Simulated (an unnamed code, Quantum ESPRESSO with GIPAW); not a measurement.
# Shieldings and field gradients in SiO2

The task is to compute the NMR parameters of SiO2 site by site.

Calculated with Quantum ESPRESSO with GIPAW 8.0dev (patched build); DFT, PBEsol, plane-wave PAW (pslibrary 1.0.0 recipes), scalar-relativistic, GIPAW; a patched development version of the program.

## 1. The starting structure

The structure is orthorhombic, space group Fddd (No. 70). Conventional cell: a = 4.719 Å, b = 9.433 Å, c = 14.726 Å, α = 90.00°, β = 90.00°, γ = 90.00°. Nearest to Si lie 4 O at 1.60 to 1.62 Å. Nearest to O lie 2 Si at 1.62 Å. O has 2 Si at 1.60 Å nearest. Farther neighbours and most contacts between anions are not listed.

The cell is a computed entry of the Materials Project; it need not be the form that is stable at ambient conditions.

This structure had its atoms relaxed beforehand (DFT, PBEsol, plane-wave PAW (pslibrary 1.0.0 recipes), Quantum ESPRESSO with GIPAW), starting from the database entry, since shieldings follow bond lengths closely.

## 2. Ground state

First the ground state. The response equations take the occupied wavefunctions as exact, so conv_thr is set much tighter than for an energy. No empty states are asked for: the response is solved without them. The mesh has a spacing of 0.39 Å⁻¹ at most, and the FFT grid is set by hand so that the symmetry maps it on itself, as gipaw.x requires. The PAW files were made with ld1.x from the pslibrary 1.0.0 recipes, with GIPAW reconstruction switched on.

Input file scf.in:

```
&control
  calculation = 'scf'
  prefix = 'x'
  outdir = './tmp/'
  pseudo_dir = './'
/
&system
  ibrav = 0
  nat = 12
  ntyp = 2
  ecutwfc = 55
  ecutrho = 330
  nbnd = 32
  nr1 = 100
  nr2 = 100
  nr3 = 100
/
&electrons
  conv_thr = 1.0d-10
  mixing_beta = 0.7
  electron_maxstep = 100
/
ATOMIC_SPECIES
  Si 28.085 Si.pbesol-n-kjpaw_psl.1.0.0-gipaw.UPF
  O 15.999 O.pbesol-n-kjpaw_psl.1.0.0-gipaw.UPF
CELL_PARAMETERS angstrom
  0.00000000 4.71625711 7.36277537
  2.35958067 0.00000000 7.36277537
  2.35958067 4.71625711 0.00000000
ATOMIC_POSITIONS crystal
  Si 0.93710125 0.93710125 0.56289875
  Si 0.68710125 0.68710125 0.31289875
  Si 0.31289875 0.31289875 0.68710125
  Si 0.56289875 0.56289875 0.93710125
  O 0.06569147 0.43430853 0.06569147
  O 0.43430853 0.06569147 0.43430853
  O 0.81569147 0.18430853 0.81569147
  O 0.18430853 0.81569147 0.18430853
  O 0.12500000 0.62500000 0.62500000
  O 0.62500000 0.62500000 0.62500000
  O 0.62500000 0.62500000 0.12500000
  O 0.62500000 0.12500000 0.62500000
K_POINTS automatic
  4 4 4 0 0 0
```

Run with:

```bash
mpirun -np 4 pw.x -nk 4 -in scf.in > scf.out
```

Output:

```text
using ibrav=0 with symmetry is DISCOURAGED, use correct ibrav instead

     bravais-lattice index     =            0
     lattice parameter (alat)  =      16.5233  a.u.
     unit-cell volume          =    1105.8608 (a.u.)^3
     number of atoms/cell      =           12
     number of atomic types    =            2
     number of electrons       =        64.00
     number of Kohn-Sham states=           32
     kinetic-energy cutoff     =      55.0000  Ry
     charge density cutoff     =     330.0000  Ry
     scf convergence threshold =      1.0E-10
     mixing beta               =       0.7000
     number of iterations used =            8  plain     mixing
     Exchange-correlation= SLA-PW-PSX-PSC
                           (   1   4  10   8   0   0   0)
[...]
Si                4.00    28.08500     Si( 1.00)
     O                 6.00    15.99900     O ( 1.00)

      8 Sym. Ops., with inversion, found ( 4 have fractional translation)
[...]
number of k points=    18
[...]
Dense  grid:   111943 G-vectors     FFT dimensions: ( 100, 100, 100)

     Smooth grid:    60919 G-vectors     FFT dimensions: (  80,  72,  48)

     Check: negative core charge=   -0.000003

     Initial potential from superposition of free atoms

     starting charge      63.9978, renormalised to      64.0000
     Starting wfcs are   48 randomized atomic wfcs

     Self-consistent Calculation

     iteration #  1     ecut=    55.00 Ry     beta= 0.70
     Davidson diagonalization with overlap
     ethr =  1.00E-02,  avg # of iterations =  2.0

     total energy              =    -510.48031288 Ry
     estimated scf accuracy    <       3.75099913 Ry

     iteration #  2     ecut=    55.00 Ry     beta= 0.70
     Davidson diagonalization with overlap
     ethr =  5.86E-03,  avg # of iterations =  7.1

     total energy              =    -512.86347878 Ry
     estimated scf accuracy    <       1.54453372 Ry

     iteration #  3     ecut=    55.00 Ry     beta= 0.70
     Davidson diagonalization with overlap
     ethr =  2.41E-03,  avg # of iterations =  2.1

     total energy              =    -512.77052812 Ry
     estimated scf accuracy    <       0.43631908 Ry

[...]
total energy              =    -513.17893686 Ry
[...]
iteration # 27     ecut=    55.00 Ry     beta= 0.70
     Davidson diagonalization with overlap
     ethr =  4.10E-11,  avg # of iterations =  1.1

     total energy              =    -513.17893686 Ry
     estimated scf accuracy    <          8.2E-09 Ry

     iteration # 28     ecut=    55.00 Ry     beta= 0.70
     Davidson diagonalization with overlap
     ethr =  1.28E-11,  avg # of iterations =  3.3

     End of self-consistent calculation
     [one-electron energies left out]

!    total energy              =    -513.17893686 Ry
     total all-electron energy =     -3517.605913 Ry
     estimated scf accuracy    <          8.0E-11 Ry

     The total energy is the sum of the following terms:
     one-electron contribution =    -157.71236922 Ry
     hartree contribution      =     113.08293701 Ry
     xc contribution           =     -84.85391103 Ry
     ewald contribution        =    -172.12330243 Ry
     one-center paw contrib.   =    -211.57229119 Ry

     convergence has been achieved in  28 iterations
[...]
JOB DONE.
```

Elapsed: 3.8 min, on 4 MPI ranks of Arm Neoverse V1, shared host; peak memory 1.2 GiB.

It converged in 28 cycles to an estimated accuracy of 8e-11 Ry, on 18 irreducible k-points.

## 3. Magnetic response

A uniform field breaks periodicity, so gipaw.x applies it as a wave of small q and takes the limit. It solves for the first-order states, builds the induced current and gets the field at each nucleus by Biot–Savart; the PAW spheres add what the smooth waves miss near the nuclei. pawproj makes the reconstruction use the PAW data sets' own projectors.

Input file nmr.in:

```
&inputgipaw
  job = 'nmr'
  prefix = 'x'
  tmp_dir = './tmp/'
  restart_mode = 'from_scratch'
  verbosity = 'low'
  q_gipaw = 0.01
  spline_ps = .true.
  conv_threshold = 1.0d-11
  use_nmr_macroscopic_shape = .false.
  pawproj(1) = .true.
  pawproj(2) = .true.
/
```

Run with:

```bash
mpirun -np 4 gipaw.x -in nmr.in > nmr.out
```

Output:

```text
[banner, memory and clock lines left out]
[a note of our patched build left out]

     Parallelizing q-star over 1 images

     IMPORTANT: XC functional enforced from input :
     Exchange-correlation= PBESOL
                           (   1   4  10   8   0   0   0)
     Any further DFT definition will be discarded
     Please, verify this is what you really want

     Check: negative core charge=   -0.000003
[...]
alpha_pv=     38.6482 eV

     spline_ps is .false., expect some extrapolation errors

     q-space interpolation up to    66.00 Rydberg

     GIPAW job: nmr
     NMR macroscopic correction: no
[...]
Computing the magnetic susceptibility     isolve=0    ethr=  0.1000E-10
     Starting from scratch
     k-point #    1 of    18      pool #  1    cpu time:       1.4
[...]
End of magnetic susceptibility calculation

     f-sum rule (1st term):
           -60.2747          0.0000         -0.0000
             0.0000        -60.2718          0.0000
             0.0000         -0.0000        -60.2724

     f-sum rule (2nd term):
            -1.3827          0.0000          0.0000
            -0.0000         -1.3872          0.0000
            -0.0000          0.0000         -1.3841

     f-sum rule (should be   -61.6533):
           -61.6574          0.0000         -0.0000
             0.0000        -61.6590          0.0000
             0.0000         -0.0000        -61.6565

[... susceptibilities left out ...]
     Contributions to the NMR chemical shifts: -------------------------------

     Macroscopic shape contribution in ppm:                    0.00
             0.0000          0.0000          0.0000
             0.0000          0.0000          0.0000
             0.0000          0.0000          0.0000

     Core contribution in ppm:

     Atom  1  Si  pos: (  0.404788  0.809077  1.578190)  core sigma:         836.91
     Atom  2  Si  pos: (  0.269858  0.539385  1.157160)  core sigma:         836.91
     Atom  3  Si  pos: (  0.269858  0.539385  0.526959)  core sigma:         836.91
     Atom  4  Si  pos: (  0.404788  0.809077  0.947988)  core sigma:         836.91
     Atom  5  O   pos: (  0.134929  0.070866  0.421030)  core sigma:         270.50
     Atom  6  O   pos: (  0.134929  0.468519  0.421030)  core sigma:         270.50
     Atom  7  O   pos: (  0.269858  0.879943  0.842059)  core sigma:         270.50
     Atom  8  O   pos: (  0.269858  0.198826  0.842059)  core sigma:         270.50
     Atom  9  O   pos: (  0.337323  0.404539  0.631545)  core sigma:         270.50
     Atom 10  O   pos: (  0.337323  0.674231  1.052574)  core sigma:         270.50
     Atom 11  O   pos: (  0.202394  0.404539  1.052574)  core sigma:         270.50
     Atom 12  O   pos: (  0.202394  0.674231  0.631545)  core sigma:         270.50

     Bare contribution in ppm:

     Atom  1  Si  pos: (  0.404788  0.809077  1.578190)  bare sigma:         -26.63
[...]
Atom  2  Si  pos: (  0.269858  0.539385  1.157160)  bare sigma:         -26.63
[...]
Atom  3  Si  pos: (  0.269858  0.539385  0.526959)  bare sigma:         -26.63
[...]
Atom  4  Si  pos: (  0.404788  0.809077  0.947988)  bare sigma:         -26.63
[...]
Atom  5  O   pos: (  0.134929  0.070866  0.421030)  bare sigma:          57.51
[...]
Atom  6  O   pos: (  0.134929  0.468519  0.421030)  bare sigma:          57.51
[...]
Atom  7  O   pos: (  0.269858  0.879943  0.842059)  bare sigma:          57.51
[...]
Atom  8  O   pos: (  0.269858  0.198826  0.842059)  bare sigma:          57.51
[...]
Atom  9  O   pos: (  0.337323  0.404539  0.631545)  bare sigma:          61.64
[...]
Atom 10  O   pos: (  0.337323  0.674231  1.052574)  bare sigma:          61.64
[...]
Atom 11  O   pos: (  0.202394  0.404539  1.052574)  bare sigma:          61.64
[...]
Atom 12  O   pos: (  0.202394  0.674231  0.631545)  bare sigma:          61.64
[...]
Diamagnetic contribution in ppm:

     Atom  1  Si  pos: (  0.404788  0.809077  1.578190)  dia sigma:           1.89
[...]
Atom  2  Si  pos: (  0.269858  0.539385  1.157160)  dia sigma:           1.89
[...]
Atom  3  Si  pos: (  0.269858  0.539385  0.526959)  dia sigma:           1.89
[...]
Atom  4  Si  pos: (  0.404788  0.809077  0.947988)  dia sigma:           1.89
[...]
Atom  5  O   pos: (  0.134929  0.070866  0.421030)  dia sigma:          18.37
[...]
Atom  6  O   pos: (  0.134929  0.468519  0.421030)  dia sigma:          18.37
[...]
Atom  7  O   pos: (  0.269858  0.879943  0.842059)  dia sigma:          18.37
[...]
Atom  8  O   pos: (  0.269858  0.198826  0.842059)  dia sigma:          18.37
[...]
Atom  9  O   pos: (  0.337323  0.404539  0.631545)  dia sigma:          18.76
[...]
Atom 10  O   pos: (  0.337323  0.674231  1.052574)  dia sigma:          18.76
[...]
Atom 11  O   pos: (  0.202394  0.404539  1.052574)  dia sigma:          18.76
[...]
Atom 12  O   pos: (  0.202394  0.674231  0.631545)  dia sigma:          18.76
[...]
Paramagnetic contribution in ppm:

     Atom  1  Si  pos: (  0.404788  0.809077  1.578190)  para sigma:        -375.66
[...]
Atom  2  Si  pos: (  0.269858  0.539385  1.157160)  para sigma:        -375.66
[...]
Atom  3  Si  pos: (  0.269858  0.539385  0.526959)  para sigma:        -375.66
[...]
Atom  4  Si  pos: (  0.404788  0.809077  0.947988)  para sigma:        -375.66
[...]
Atom  5  O   pos: (  0.134929  0.070866  0.421030)  para sigma:          59.66
[...]
Atom  6  O   pos: (  0.134929  0.468519  0.421030)  para sigma:          59.66
[...]
Atom  7  O   pos: (  0.269858  0.879943  0.842059)  para sigma:          59.66
[...]
Atom  8  O   pos: (  0.269858  0.198826  0.842059)  para sigma:          59.66
[...]
Atom  9  O   pos: (  0.337323  0.404539  0.631545)  para sigma:          68.96
[...]
Atom 10  O   pos: (  0.337323  0.674231  1.052574)  para sigma:          68.96
[...]
Atom 11  O   pos: (  0.202394  0.404539  1.052574)  para sigma:          68.96
[...]
Atom 12  O   pos: (  0.202394  0.674231  0.631545)  para sigma:          68.96
[...]
Paramagnetic US occ-occ contribution in ppm:

     Atom  1  Si  pos: (  0.404788  0.809077  1.578190)  para_oo sigma:          -3.66
[...]
Atom  2  Si  pos: (  0.269858  0.539385  1.157160)  para_oo sigma:          -3.66
[...]
Atom  3  Si  pos: (  0.269858  0.539385  0.526959)  para_oo sigma:          -3.66
[...]
Atom  4  Si  pos: (  0.404788  0.809077  0.947988)  para_oo sigma:          -3.66
[...]
Atom  5  O   pos: (  0.134929  0.070866  0.421030)  para_oo sigma:          -2.19
[...]
Atom  6  O   pos: (  0.134929  0.468519  0.421030)  para_oo sigma:          -2.19
[...]
Atom  7  O   pos: (  0.269858  0.879943  0.842059)  para_oo sigma:          -2.19
[...]
Atom  8  O   pos: (  0.269858  0.198826  0.842059)  para_oo sigma:          -2.19
[...]
Atom  9  O   pos: (  0.337323  0.404539  0.631545)  para_oo sigma:          -2.19
[...]
Atom 10  O   pos: (  0.337323  0.674231  1.052574)  para_oo sigma:          -2.19
[...]
Atom 11  O   pos: (  0.202394  0.404539  1.052574)  para_oo sigma:          -2.19
[...]
Atom 12  O   pos: (  0.202394  0.674231  0.631545)  para_oo sigma:          -2.19
[...]
Paramagnetic US L_R Q_R contribution in ppm:

     Atom  1  Si  pos: (  0.404788  0.809077  1.578190)  para_lq sigma:           2.34
[...]
Atom  2  Si  pos: (  0.269858  0.539385  1.157160)  para_lq sigma:           2.34
[...]
Atom  3  Si  pos: (  0.269858  0.539385  0.526959)  para_lq sigma:           2.34
[...]
Atom  4  Si  pos: (  0.404788  0.809077  0.947988)  para_lq sigma:           2.34
[...]
Atom  5  O   pos: (  0.134929  0.070866  0.421030)  para_lq sigma:        -202.86
[...]
Atom  6  O   pos: (  0.134929  0.468519  0.421030)  para_lq sigma:        -202.86
[...]
Atom  7  O   pos: (  0.269858  0.879943  0.842059)  para_lq sigma:        -202.86
[...]
Atom  8  O   pos: (  0.269858  0.198826  0.842059)  para_lq sigma:        -202.86
[...]
Atom  9  O   pos: (  0.337323  0.404539  0.631545)  para_lq sigma:        -202.30
[...]
Atom 10  O   pos: (  0.337323  0.674231  1.052574)  para_lq sigma:        -202.30
[...]
Atom 11  O   pos: (  0.202394  0.404539  1.052574)  para_lq sigma:        -202.30
[...]
Atom 12  O   pos: (  0.202394  0.674231  0.631545)  para_lq sigma:        -202.30
[...]
Total NMR chemical shifts in ppm: ---------------------------------------
     (adopting the Simpson convention for anisotropy and asymmetry)-----------

     Atom  1  Si  pos: (  0.404788  0.809077  1.578190)  Total sigma:         435.19
           437.6109         13.1242          0.0000
            -7.4221        430.2513          0.0000
            -0.0000          0.0000        437.7002

     Si      1    anisotropy:     -8.87    eta:    0.1499
[...]
Atom  2  Si  pos: (  0.269858  0.539385  1.157160)  Total sigma:         435.19
[... its tensor is left out ...]
     Atom  3  Si  pos: (  0.269858  0.539385  0.526959)  Total sigma:         435.19
[... its tensor is left out ...]
     Atom  4  Si  pos: (  0.404788  0.809077  0.947988)  Total sigma:         435.19
[... its tensor is left out ...]
     Atom  5  O   pos: (  0.134929  0.070866  0.421030)  Total sigma:         200.99
           219.2637          0.0000        -35.9061
             0.0000        183.4104         -0.0000
           -36.5858         -0.0000        200.3054

     O       5    anisotropy:     69.38    eta:    0.2398
[...]
Atom  6  O   pos: (  0.134929  0.468519  0.421030)  Total sigma:         200.99
[... its tensor is left out ...]
     Atom  7  O   pos: (  0.269858  0.879943  0.842059)  Total sigma:         200.99
[... its tensor is left out ...]
     Atom  8  O   pos: (  0.269858  0.198826  0.842059)  Total sigma:         200.99
[... its tensor is left out ...]
     Atom  9  O   pos: (  0.337323  0.404539  0.631545)  Total sigma:         215.37
           189.1573        -19.8857         14.3746
           -22.7673        237.7403        -41.4666
            15.7989        -40.1421        219.2248

     O       9    anisotropy:     93.91    eta:    0.0944
[...]
Atom 10  O   pos: (  0.337323  0.674231  1.052574)  Total sigma:         215.37
[... its tensor is left out ...]
     Atom 11  O   pos: (  0.202394  0.404539  1.052574)  Total sigma:         215.37
[... its tensor is left out ...]
     Atom 12  O   pos: (  0.202394  0.674231  0.631545)  Total sigma:         215.37
[... its tensor is left out ...]
```

Wall time 21 min (4 MPI ranks); peak memory 0.94 GiB.

The f-sum rule is met to 0.0057 of 61.7 (0.009 %). Converged shieldings require that this miss be small, but a small miss does not prove them.

From the symmetric part of each tensor, with principal values σ11 ≤ σ22 ≤ σ33: σ_iso is their mean, the span is σ33 − σ11 and the skew 3(σ_iso − σ22)/span. (gipaw.x prints an anisotropy in another convention.)

| site | atom no. | atoms in cell | σ_iso (ppm) | span (ppm) | skew |
| --- | --- | --- | --- | --- | --- |
| Si | 1 | 4 | 435.2 | 9.3 | -0.81 |
| O(1) | 5 | 4 | 201.0 | 74.9 | 0.70 |
| O(2) | 9 | 4 | 215.4 | 96.9 | 0.88 |

The macroscopic shape term is switched off. For a spherical sample the valence susceptibility of this run would add about 8 ppm to every site, a rough estimate, since the susceptibility converges slowly and lacks part of the PAW terms. Differences within the crystal don't depend on it, but shieldings of different compounds can't be compared to better than a few ppm without it.

In this run the largest span is that of O(2) (site symmetry -1), with principal values 181.1, 187.0 and 278.0 ppm.

(Continued in part 2 of 2.)

[Banner, clock, file and message-heading lines were taken out of the pw.x and gipaw.x logs.]

[Logs are printed without paths, hosts, clocks, repeated set-up lines and the standing remarks that a program may print on its own settings, such as how far it seeks lower states.]

[Hosts, paths, dates, database ids (printed as entryN), source tags and the programs' standing remarks are cut or masked in the printed files.]

[Where no reference line passes its bar on scatter, no shift is given, so a measured shift of this compound may stand uncompared.]
